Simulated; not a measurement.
# Moving the knobs of a GW run on P (layers cut from the bulk crystal)

Aim: change settings of a G0W0 run on P (layers cut from the bulk crystal) and see what moves.

Program: an electronic-structure code. Level of theory: G0W0 on PBE, plane waves, PAW. Results are calculated unless marked as measured.

In doubt: GW ran without a cut-off Coulomb interaction for the vacuum (step 4), so the values of those runs are not to be relied on.

## (1) The starting structure

The cell holds 4 atoms: 4 P. Its edges and angles: a = 4.439 Å, b = 3.297 Å, c = 27.400 Å, α = 90.0°, β = 90.0°, γ = 90.0°. It derives from P. Vacuum lies along c.

The structure was relaxed with PBE-D3(BJ). The runs that relaxed it are not among those shown. The default PAW set here is soft_2. Its files were made with PBE. The Coulomb interaction is cut off across the vacuum.

## (2) The base run: 4×4×1 mesh, 302 empty bands, screening to 48 eV

G0W0 replaces the xc potential by the self-energy, built once from these orbitals. Only a window of levels is corrected, while the sums run over the empty bands that the input names.

The input, input.yaml:

```yaml
crystal:
  lattice:
    - [4.4390622987, 0.0, 0.0]
    - [0.0, 3.2970572555, 0.0]
    - [0.0, 0.0, 27.4]
  atoms:
    - { symbol: P, position: [0.4175124655, 0.3983795, 0.4612794121] }
    - { symbol: P, position: [0.0824875345, 0.8983795, 0.4612794121] }
    - { symbol: P, position: [0.9175124655, 0.8983795, 0.5387205879] }
    - { symbol: P, position: [0.5824875345, 0.3983795, 0.5387205879] }
  periodic: [true, true, false]
kpoints:
  mp_grid: { grid: [4, 4, 1] }
hamiltonian:
  xc: pbe
scf:
  occupations: { method: fixed }
gw:
  n_empty_bands: 302
  ecut_chi: 48.0
  qp_bands: [v2, c2]
  qp_kpoints: band_edges
  screening: { model: contour_deformation }
```

Run with:

```console
$ dft run input.yaml --threads 2 --pin off --max-ram 92160MiB --backend cuda --events-out ev --progress --plain --runs-dir out --devices 1 --max-vram 13GiB  # rebuilt from the run's record
```

Numbers of over 12 decimals in the logs are rounded to 6 here.

Output:

```text
GPUs: using 1 of 1 available (devices: 1).
Engine: dft, x86_64-unknown-linux-gnu
Pseudopotentials: kind: paw
Pseudopotential: P, paw, valence charge 5, recommended cutoff 420 eV (normal), P.paw
Functional definition: PBE
  parameter kappa = 0.804
  parameter beta = 0.066725
  exchange = pbe_x(kappa = kappa, mu = beta*pi^2/3)
  correlation = pbe_c(beta = beta)
device memory: the entry about to start is reckoned to put 1.2 GiB on a device that reports 57.3 GiB free (of which the cap on the GPU budget leaves the run 13.0 GiB)
GPU FFT provider: cuFFT
GPU libraries: cuBLAS 13.8.2, cuFFT 12.4.0, cuSOLVER 12.3.4
Crystal: 4 atoms, lattice volume = 401.022 Å³
Basis set: ecut = 420 eV, 7891 PW (Γ)
Bands: 14, of which v1, the nominal top of the filled ones, is band 10 counted from 1 (9 counted from 0)
Symmetry: 8 space group operations
Space group: Pmna (ITA 53), of the structure as read, at distance tolerance 7.4e-5 Å
k-points: 9 of 16
Non-local potential: P, projectors of the file, l = 0: 2, l = 1: 2, l = 2: 2
PAW form: soft (Blöchl's): semilocal exchange-correlation on the pseudo side does not see the compensation charge
PAW one-centre angular grid: P, 110 points (default); XC on 64 Gauss nodes
Initial density: superposition of atomic densities (neutral atoms: chi_scale 0, normalization atom), corrected by the library's trained network
Initial wavefunctions: pseudopotential atomic-orbital guess
GPU buffer pool allocated for 138240 grid points (all kernels)
GPU transforms: local potential and band sums: pruned to the plane-wave sphere, on 30×24×192
Functional: x = pbe(κ = 0.804, μ = 0.219515), c = pbe(β = 0.066725)
SCF iter   1: F=—  HF=-3022.551812 eV  |F-HF|=—  |Δ(HF+E_count)|=         —  Δρ=1.10e-3  dr2=6.53e-3  ethr=1.77e-3  ⟨swp⟩=7.4  Hψ=954  notcnv=0  defer=16
preconditioner: auto → Resta (q_TF=auto, 1.655 Å⁻¹)  ε∞=1.9  [insulator: Δε(μ)=0.734 eV  Ē_g=8.822 eV  n_scr=28 (ndim 8)  ℏωp=8.3 eV  f_vac=0.756  ε∞_Penn≈1.9  vacuum switching on, ρ_ref=5.6e-3 e/Å³]
SCF iter   2: F=—  HF=-3022.551085 eV  |F-HF|=—  |Δ(HF+E_count)|=   7.27e-4  Δρ=4.79e-4  dr2=6.88e-4  ethr=3.27e-5  ⟨swp⟩=3.7  Hψ=403  notcnv=0  defer=18
SCF iter   3: F=—  HF=-3022.551220 eV  |F-HF|=—  |Δ(HF+E_count)|=   1.36e-4  Δρ=1.63e-4  dr2=8.40e-5  ethr=3.44e-6  ⟨swp⟩=3.0  Hψ=290  notcnv=0  defer=18
SCF iter   4: F=—  HF=-3022.551281 eV  |F-HF|=—  |Δ(HF+E_count)|=   6.06e-5  Δρ=3.75e-5  dr2=7.09e-6  ethr=4.20e-7  ⟨swp⟩=2.8  Hψ=245  notcnv=0  defer=18
SCF iter   5: F=—  HF=-3022.551286 eV  |F-HF|=—  |Δ(HF+E_count)|=   4.78e-6  Δρ=8.90e-6  dr2=2.05e-7  ethr=3.54e-8  ⟨swp⟩=3.0  Hψ=266  notcnv=0  defer=18
SCF iter   6: F=-3022.551286 eV  HF=-3022.551286 eV  |F-HF|=5.62e-9  |Δ(HF+E_count)|=   3.82e-7  Δρ=1.04e-6  dr2=8.48e-9  ethr=5.00e-10  ⟨swp⟩=11.2  Hψ=797  notcnv=0
[...]
Fermi energy:    -4.906028 eV
--- Per-component energies (eV) ---
  E_band       = -222.300715
  E_kinetic    = 280.331823
  E_local      = -13766.682956  (includes V_loc(G=0)·N_el)
  E_nonlocal   = 135.758546
  E_hartree    = 6700.011196
  E_xc         = -244.933718
  E_vxc        = -241.593732  (∫ρ·V_xc dr)
  E_paw        = -2277.352369  (= ΣΔE_a)
  E_vpaw       = -30.139222  (= ΣTr[D̂ρ^β])
  E_aug_tail   = 0.000013  (compensation charges beyond the density's cutoff)
  E_ewald      = 6150.316180
  E_smearing   = -0.000000  (= −TS)
  E_closure    = 0.000000  (closes the sum)
  Σ components = -3022.551286   (vs F -3022.551286, Δ=0.00e0)
--- Band table (eV; the first three rows and the last of 9) ---
  k-point 0: bands = [... 6 lower, -8.3883, -6.7783, -6.6896, -4.9060, -4.1733, -3.3666, -2.2173, -1.4672]
  k-point 1: bands = [... 6 lower, -8.9612, -7.8758, -6.5992, -5.3799, -3.6619, -3.4703, -1.6512, -1.2988]
  k-point 2: bands = [... 6 lower, -7.6412, -7.6412, -6.9377, -6.9377, -3.6229, -3.6229, -2.9687, -2.9687]
  k-point 8: bands = [... 6 lower, -9.7684, -9.7684, -6.2100, -6.2100, -2.5100, -2.5100, -0.6618, -0.6618]
--- G₀W₀: contour deformation, 7 samples at zero and on the imaginary axis and 1 off it, 16 q-points, 302 empty bands' worth ---
  eigenvalues of the whole cell's RPA ε∞ on this k-mesh (on a slab, of 1 + 4πα/V) = 1.1595, 3.5363, 8.4007; static W/v taken at q = 0 is 0.417748
  gw.qp_kpoints: band_edges: 5 of 9 stored k-points solved, in 1 pass; an edge of the gap read off the rows below is read off those points alone
    valence top: of the k-points left out ik 3 came nearest to being solved in a further pass, in band 10 (counted from 1, as in the quasiparticle table): it holds the edge there only if its correction is more favourable than any solved in that band by at least 0.577 eV; those differ by 0.112 eV
    conduction bottom: of the k-points left out ik 3 came nearest to being solved in a further pass, in band 11 (counted from 1, as in the quasiparticle table): it holds the edge there only if its correction is more favourable than any solved in that band by at least 1.013 eV; those differ by 0.158 eV
    ik  band        ε_KS         Σx   Σc(E_QP)       V_xc       Z   E_QP_lin       E_QP  E_QP is
     0     9     -6.6896   -17.1790     2.0834   -15.0276  0.6595    -6.7582    -6.7576  root
     0    10     -4.9060   -15.2298     1.3707   -13.7562  0.6645    -5.0102    -5.0089  root
     0    11     -4.1733    -7.6209    -3.2442   -11.2811  0.6773    -3.7239    -3.7573  root
     0    12     -3.3666    -7.6842    -4.1392   -12.3524  0.6700    -2.7667    -2.8375  root
     1     9     -6.5992   -15.3170     2.1551   -12.9258  0.6476    -6.8437    -6.8353  root
     1    10     -5.3799   -15.6779     1.5915   -13.9809  0.6593    -5.4866    -5.4853  root
     1    11     -3.6619    -8.0971    -3.7174   -12.3015  0.6722    -3.1214    -3.1749  root
     1    12     -3.4703    -7.5728    -3.5486   -11.5761  0.6731    -2.9725    -3.0156  root
[...]
8     9     -6.2100   -15.5229     2.0686   -13.2457  0.6485    -6.4250    -6.4186  root
     8    10     -6.2100   -15.5229     2.0686   -13.2457  0.6485    -6.4250    -6.4186  root
     8    11     -2.5100    -7.4043    -3.9528   -11.8537  0.6677    -1.9556    -2.0134  root
     8    12     -2.5100    -7.4043    -3.9528   -11.8537  0.6677    -1.9556    -2.0134  root
[key lines of the parts left out:]
SCF converged after 6 iterations
Free energy (F): -3022.551286 eV
```

Wall time 16 s (1 × NVIDIA H100 80GB HBM3 (shared by 6 runs) with 2 threads of AMD EPYC 7R13 (Zen 3), shared host); peak memory 1.6 GiB.

In the SCF lines HF is the Harris–Foulkes energy and dr2 the Hartree energy of the density residual, in eV; the loop may stop once dr2 is under the threshold and the program's other checks hold. Hψ counts applications of the Hamiltonian.

Numbers from this step:

| Item | Value |
| --- | --- |
| bands summed | 312 |
| plane waves in the screening matrix | 309 |
| q-points in the mesh | 16 |
| G0W0 gap on the mesh | 1.252 eV |
| k of the valence top | 0, 0, 0 |
| k of the conduction bottom | 0, 0, 0 |
| starting gap on the mesh | 0.7327 eV |
| Z at the valence top | 0.6645 |
| Z at the conduction bottom | 0.6773 |
| least direct G0W0 gap on the computed points | 1.252 eV |

The gap on the mesh goes from 0.73 eV to 1.25 eV, a correction of +0.52 eV. Between the two edge states, bare exchange in place of the xc potential would open the gap by 5.13 eV, and correlation takes back 4.61 eV.

## (3) Variant: taller cell

The cell differs from the one that the last finished run ended in (c 27.400 → 39.400 Å).

The input, input.yaml:

```yaml
crystal:
  lattice:
    - [4.4390622987, 0.0, 0.0]
    - [0.0, 3.2970572555, 0.0]
    - [0.0, 0.0, 39.4]
  atoms:
    - { symbol: P, position: [0.4175124655, 0.3983795, 0.4730724846] }
    - { symbol: P, position: [0.0824875345, 0.8983795, 0.4730724846] }
    - { symbol: P, position: [0.9175124655, 0.8983795, 0.5269275154] }
    - { symbol: P, position: [0.5824875345, 0.3983795, 0.5269275154] }
  periodic: [true, true, false]
kpoints:
  mp_grid: { grid: [4, 4, 1] }
hamiltonian:
  xc: pbe
scf:
  occupations: { method: fixed }
gw:
  n_empty_bands: 435
  ecut_chi: 48.0
  qp_bands: [v2, c2]
  qp_kpoints: band_edges
  screening: { model: contour_deformation }
```

Output:

```text
GPUs: using 1 of 1 available (devices: 1).
[...]
GPU FFT provider: cuFFT
GPU libraries: cuBLAS 13.8.2, cuFFT 12.4.0, cuSOLVER 12.3.4
Crystal: 4 atoms, lattice volume = 576.652 Å³
Basis set: ecut = 420 eV, 11375 PW (Γ)
Bands: 14, of which v1, the nominal top of the filled ones, is band 10 counted from 1 (9 counted from 0)
Symmetry: 8 space group operations
[...]
k-points: 9 of 16
[...]
GPU buffer pool allocated for 194400 grid points (all kernels)
[...]
SCF iter   1: F=—  HF=-3022.551637 eV  |F-HF|=—  |Δ(HF+E_count)|=         —  Δρ=9.14e-4  dr2=6.55e-3  ethr=1.77e-3  ⟨swp⟩=7.2  Hψ=945  notcnv=0  defer=16
[...]
SCF iter   6: F=-3022.551281 eV  HF=-3022.551281 eV  |F-HF|=1.76e-8  |Δ(HF+E_count)|=   3.90e-7  Δρ=1.20e-6  dr2=2.30e-8  ethr=5.00e-10  ⟨swp⟩=11.4  Hψ=785  notcnv=0
SCF 1 converged in 6 iterations: F = -3022.551281 eV  dr2 = 2.30e-8
[...]
NSCF: frozen V_eff on 9 k-points, pencils in batches of 32, up to order 56
[...]
NSCF: frozen V_eff on 9 k-points
G₀W₀ screening: q 1/9
[... further progress lines ...]
SCF converged after 6 iterations
Free energy (F): -3022.551281 eV
[...]
Internal energy: -3022.551281 eV  (E = F + TS)
E sigma→0 (E₀):  -3022.551281 eV
Fermi energy:    -4.906002 eV
[...]
--- Band table (eV; the first three rows and the last of 9) ---
  k-point 0: bands = [... 6 lower, -8.3882, -6.7783, -6.6896, -4.9060, -4.1733, -3.3665, -2.2172, -1.4672]
  k-point 1: bands = [... 6 lower, -8.9612, -7.8757, -6.5992, -5.3798, -3.6619, -3.4703, -1.6511, -1.2988]
  k-point 2: bands = [... 6 lower, -7.6411, -7.6411, -6.9377, -6.9377, -3.6228, -3.6228, -2.9687, -2.9687]
  k-point 8: bands = [... 6 lower, -9.7683, -9.7683, -6.2100, -6.2100, -2.5100, -2.5100, -0.6617, -0.6617]
[...]
bands read: the sum over 445 bands ends inside a degenerate multiplet in 5 slots, whose members it reads at an even weight; the widest, k=2: bands 445 to 446 (counted from 1) at 1/2 each
[...]
0     9     -6.6896   -17.1790     2.0809   -15.0276  0.6594    -6.7607    -6.7601  root
     0    10     -4.9060   -15.2298     1.3681   -13.7562  0.6644    -5.0129    -5.0116  root
     0    11     -4.1733    -7.6208    -3.2469   -11.2810  0.6772    -3.7273    -3.7601  root
     0    12     -3.3665    -7.6842    -4.1415   -12.3524  0.6699    -2.7699    -2.8398  root
     1     9     -6.5992   -15.3170     2.1530   -12.9258  0.6475    -6.8460    -6.8374  root
     1    10     -5.3798   -15.6779     1.5888   -13.9809  0.6592    -5.4894    -5.4880  root
     1    11     -3.6619    -8.0971    -3.7196   -12.3015  0.6722    -3.1242    -3.1770  root
     1    12     -3.4703    -7.5728    -3.5514   -11.5760  0.6730    -2.9762    -3.0185  root
[...]
8     9     -6.2100   -15.5229     2.0660   -13.2457  0.6485    -6.4277    -6.4211  root
     8    10     -6.2100   -15.5229     2.0660   -13.2457  0.6485    -6.4277    -6.4211  root
     8    11     -2.5100    -7.4043    -3.9558   -11.8537  0.6676    -1.9597    -2.0163  root
     8    12     -2.5100    -7.4043    -3.9558   -11.8537  0.6676    -1.9597    -2.0163  root
```

Elapsed: 23 s, on 1 × NVIDIA H100 80GB HBM3 (shared by 6 runs) with 2 threads; peak memory 2.2 GiB; 33 s of CPU time.

The G0W0 gap on the mesh is 1.251 eV.

Against the base:

```csv
setting,base,variant
empty bands,302,435
cell height (Å),27.4,39.4
```

```csv
quantity,variant,base
starting gap on the mesh,0.733,0.733
G0W0 gap on the mesh,1.251,1.252
least direct G0W0 gap on the computed points,1.251,1.252
Z at the valence top,0.664,0.664
Z at the conduction bottom,0.677,0.677
```

## (4) Variant: repeated sheets, Coulomb interaction not cut

The cell differs from the one that the last finished run ended in (c 39.400 → 26.100 Å).

The input, input.yaml:

```yaml
crystal:
  lattice:
    - [4.4390622987, 0.0, 0.0]
    - [0.0, 3.2970572555, 0.0]
    - [0.0, 0.0, 26.1]
  atoms:
    - { symbol: P, position: [0.4175124655, 0.3983795, 0.4593508005] }
    - { symbol: P, position: [0.0824875345, 0.8983795, 0.4593508005] }
    - { symbol: P, position: [0.9175124655, 0.8983795, 0.5406491995] }
    - { symbol: P, position: [0.5824875345, 0.3983795, 0.5406491995] }
  periodic: [true, true, true]
kpoints:
  mp_grid: { grid: [4, 4, 1] }
hamiltonian:
  xc: pbe
scf:
  occupations: { method: fixed }
gw:
  n_empty_bands: 288
  ecut_chi: 48.0
  qp_bands: [v2, c2]
  qp_kpoints: band_edges
  screening: { model: contour_deformation }
```

Output:

```text
GPUs: using 1 of 1 available (devices: 1).
[...]
GPU FFT provider: cuFFT
GPU libraries: cuBLAS 13.8.2, cuFFT 12.4.0, cuSOLVER 12.3.4
Crystal: 4 atoms, lattice volume = 381.995 Å³
Basis set: ecut = 420 eV, 7535 PW (Γ)
Bands: 14, of which v1, the nominal top of the filled ones, is band 10 counted from 1 (9 counted from 0)
Symmetry: 8 space group operations
[...]
k-points: 9 of 16
[...]
GPU buffer pool allocated for 129600 grid points (all kernels)
[...]
SCF iter   1: F=—  HF=-3022.551099 eV  |F-HF|=—  |Δ(HF+E_count)|=         —  Δρ=1.11e-3  dr2=6.31e-3  ethr=1.77e-3  ⟨swp⟩=6.3  Hψ=862  notcnv=0  defer=16
[...]
SCF iter   6: F=-3022.551269 eV  HF=-3022.551269 eV  |F-HF|=8.58e-10  |Δ(HF+E_count)|=   3.21e-7  Δρ=7.70e-7  dr2=3.15e-9  ethr=5.00e-10  ⟨swp⟩=8.2  Hψ=687  notcnv=0
SCF 1 converged in 6 iterations: F = -3022.551269 eV  dr2 = 3.15e-9
[...]
G₀W₀ screening: q 1/9
[... further progress lines ...]
SCF converged after 6 iterations
Free energy (F): -3022.551269 eV
[...]
Internal energy: -3022.551269 eV  (E = F + TS)
E sigma→0 (E₀):  -3022.551269 eV
Fermi energy:    -2.508546 eV
[...]
--- Band table (eV; the first three rows and the last of 9) ---
  k-point 0: bands = [... 6 lower, -5.9908, -4.3808, -4.2921, -2.5085, -1.7759, -0.9691, 0.1802, 0.9303]
  k-point 1: bands = [... 6 lower, -6.5638, -5.4783, -4.2017, -2.9824, -1.2644, -1.0728, 0.7463, 1.0987]
  k-point 2: bands = [... 6 lower, -5.2437, -5.2437, -4.5402, -4.5402, -1.2254, -1.2254, -0.5712, -0.5712]
  k-point 8: bands = [... 6 lower, -7.3709, -7.3709, -3.8125, -3.8125, -0.1125, -0.1125, 1.7357, 1.7357]
[...]
0     9     -4.2921   -17.1934     2.1326   -15.0276  0.6629    -4.3254    -4.3252  root
     0    10     -2.5085   -15.2644     1.4261   -13.7562  0.6679    -2.5914    -2.5907  root
     0    11     -1.7759    -7.5828    -3.2791   -11.2810  0.6807    -1.3257    -1.3568  root
     0    12     -0.9691    -7.6819    -4.1473   -12.3524  0.6736    -0.3832    -0.4458  root
     1     9     -4.2017   -15.3463     2.2048   -12.9258  0.6510    -4.4237    -4.4174  root
     1    10     -2.9824   -15.7154     1.6479   -13.9809  0.6627    -3.0698    -3.0689  root
     1    11     -1.2644    -8.0926    -3.7296   -12.3015  0.6759    -0.7384    -0.7851  root
     1    12     -1.0728    -7.5355    -3.5824   -11.5760  0.6765    -0.5741    -0.6146  root
[...]
8     9     -3.8125   -15.5590     2.1217   -13.2457  0.6519    -4.0091    -4.0041  root
     8    10     -3.8125   -15.5590     2.1217   -13.2457  0.6519    -4.0091    -4.0041  root
     8    11     -0.1125    -7.3763    -3.9788   -11.8537  0.6713     0.4399     0.3861  root
     8    12     -0.1125    -7.3763    -3.9788   -11.8537  0.6713     0.4399     0.3861  root
```

It took 13 s on 1 × NVIDIA H100 80GB HBM3 (shared by 6 runs) with 2 threads; peak memory 1.5 GiB; 18 s of CPU time.

Against the base:

```csv
setting,base,variant
empty bands,302,288
cell height (Å),27.4,26.1
Coulomb cut-off,across the vacuum,none
```

```csv
quantity,variant,base
starting gap on the mesh,0.733,0.733
G0W0 gap on the mesh,1.234,1.252
least direct G0W0 gap on the computed points,1.234,1.252
Z at the valence top,0.668,0.664
Z at the conduction bottom,0.681,0.677
```

## (5) Results

| Quantity | Value |
| --- | --- |
| base | 1.25 eV, 16 s |
| taller cell | 1.25 eV, 23 s |
| repeated sheets, Coulomb interaction not cut | 1.23 eV, 13 s |

**Reading.** Taller cell: the gap moves by −0.0002 eV. The variant differs from the base in empty bands and cell height together, so the change can't be laid to one of them. Repeated sheets, Coulomb interaction not cut: the gap moves by −0.02 eV; such settings are too crude to quote. The variant differs from the base in empty bands, cell height and Coulomb cut-off together, so the change can't be laid to one of them. All runs here use a coarse mesh and modest cutoffs; they test settings and are not final values. The mesh in the plane is coarse for a sheet; gap and any exciton binding can still move on denser ones.

[Paths, hosts, dates, memory and timing lines, banners, echoed tables and standing remarks are left out of the program output.]

[Logs are printed without paths, hosts, clocks, repeated set-up lines and the standing remarks that a program may print on its own settings, such as how far it seeks lower states.]

[Runs of the session that timed out or met a known fault of the program may be left out.]

[Cells called generated may have been cut or substituted from an entry of the Crystallography Open Database or the Materials Project.]

[Hosts, paths, dates, database ids (printed as entryN), source tags and the programs' standing remarks are cut or masked in the printed files.]
